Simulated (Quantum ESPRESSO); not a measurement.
# ZrO2 (Cubic zirconia): modes at Γ and the response to a field

Which modes does ZrO2 (Cubic zirconia) have at the zone centre?

Main program and level: Quantum ESPRESSO 7.5; DFT LDA, scalar-relativistic, plane waves, PseudoDojo norm-conserving pseudopotentials.

The database entry behind the starting cell differs from later determinations by our own check (about 0.5 % short), so it need not match the best structure at ambient conditions.

### Step 1. The starting structure

The structure is cubic, space group Fm-3m (No. 225). The conventional cell has a = 5.070 Å, b = 5.070 Å, c = 5.070 Å, α = 90.00°, β = 90.00°, γ = 90.00°. Zr has 8 O at 2.20 Å nearest. Nearest to O lie 4 Zr at 2.20 Å. Farther neighbours and most contacts between anions are not listed.

### Step 2. A probe with smearing

Before anything dear is run, a loose run with smearing shows whether this is a metal and how far the cell is from rest.

probe.in reads:

```
&CONTROL
  calculation = 'scf'
  prefix      = 'x'
  outdir      = './tmp'
  pseudo_dir  = './pseudo'
  tprnfor     = .true.
  tstress     = .true.
  verbosity   = 'high'
/
&SYSTEM
  ibrav       = 0
  nat         = 3
  ntyp        = 2
  ecutwfc     = 92.0
  occupations = 'smearing'
  smearing    = 'gaussian'
  degauss     = 0.01
/
&ELECTRONS
  conv_thr         = 1.0d-07
  mixing_beta      = 0.7
  electron_maxstep = 100
/
ATOMIC_SPECIES
 Zr     91.2240  Zr.upf
 O      15.9990  O.upf
CELL_PARAMETERS angstrom
    -2.535000000    0.000000000    2.535000000
     0.000000000    2.535000000    2.535000000
    -2.535000000    2.535000000    0.000000000
ATOMIC_POSITIONS crystal
 Zr     0.000000000   0.000000000   0.000000000
 O      0.750000000   0.750000000   0.750000000
 O      0.250000000   0.250000000   0.250000000
K_POINTS automatic
 6 6 6 0 0 0
```

The run is started by

```
$ OMP_NUM_THREADS=1 mpirun -n 4 pw.x -nk 4 -in probe.in > probe.out
```

The runs that follow: relaxing the cell and atoms; self-consistent run for the response; zone-centre response; modes with the sum rule; modes along a direction of q (1 0 0). Settings of the main run: cutoff 92 Ry, 8×8×8 k-mesh, fixed occupations, response threshold 1.00e-18, field response on, q point (0, 0, 0).

What does the calculation give for the lowest optical zone-centre mode and mean high-frequency dielectric constant?

At the LDA level the optical modes of ZrO2 (Cubic zirconia) at the zone centre (no LO-TO term) run from 265 to 583 cm⁻¹. Along the directions run, the highest mode that the macroscopic field moves lies at 667 cm⁻¹. Lattice motion raises the mean dielectric constant from 5.770 to 36.53.

```
volume per atom                                                        : 10.6 Å³
gap on the k-mesh                                                      : 3.36 eV
highest optical zone-centre mode (no LO-TO term)                       : 582.8 cm⁻¹
lowest optical zone-centre mode                                        : 265.0 cm⁻¹
highest mode moved by the LO-TO term                                   : 666.7 cm⁻¹
mean high-frequency dielectric constant                                : 5.77
largest Born charge in size (third of the trace)                       : 5.74 e
mean static dielectric constant                                        : 36.5
imaginary optical modes at the zone centre (no q mesh in this session) : none
```

The Born charge of Zr is 5.742 e against a formal charge of +4: displacements drive charge along the bonds, a mark of mixed ionic and covalent bonding and of large LO-TO splittings. Of the 6 optical modes, 3 are infrared active alone and 3 are Raman active alone; inversion symmetry keeps the two sets apart. These are harmonic frequencies at zero temperature: anharmonic shifts and linewidths and thermal expansion are left out.

Measured cost of this study's runs, whether or not they are used above (LDA, ZrO2, 3 atoms), on shared hosts:

| program | run | k-mesh | cutoff | hardware | runs | wall time |
| --- | --- | --- | --- | --- | --- | --- |
| Quantum ESPRESSO's pw.x | SCF | 6×6×6 | 92 Ry | 4 MPI ranks of Arm Neoverse N1 | 1 | 10 s |
| Quantum ESPRESSO's pw.x | cell relaxation | 8×8×8 | 110 Ry | 4 MPI ranks of Arm Neoverse N1 | 1 | 1.8 min |
| Quantum ESPRESSO's pw.x | SCF | 8×8×8 | 92 Ry | 4 MPI ranks of Arm Neoverse N1 | 1 | 23 s |
| Quantum ESPRESSO's ph.x | phonons by linear response | 8×8×8 | 92 Ry | 4 MPI ranks of Arm Neoverse N1 | 1 | 9 min |
| Quantum ESPRESSO's dynmat.x | zone-centre modes, IR and Raman | 8×8×8 | 92 Ry | 1 thread of Arm Neoverse N1 | 2 | 0.48 s each |

Each time is that of one step. Some steps read the files of earlier runs, which need not all be listed here.

[Host names and launcher messages were left out of these logs when they were recorded.]

[Logs are printed without paths, hosts, clocks, repeated set-up lines and the standing remarks that a program may print on its own settings, such as how far it seeks lower states.]

[Hosts, paths, dates, database ids (printed as entryN), source tags and the programs' standing remarks are cut or masked in the printed files.]
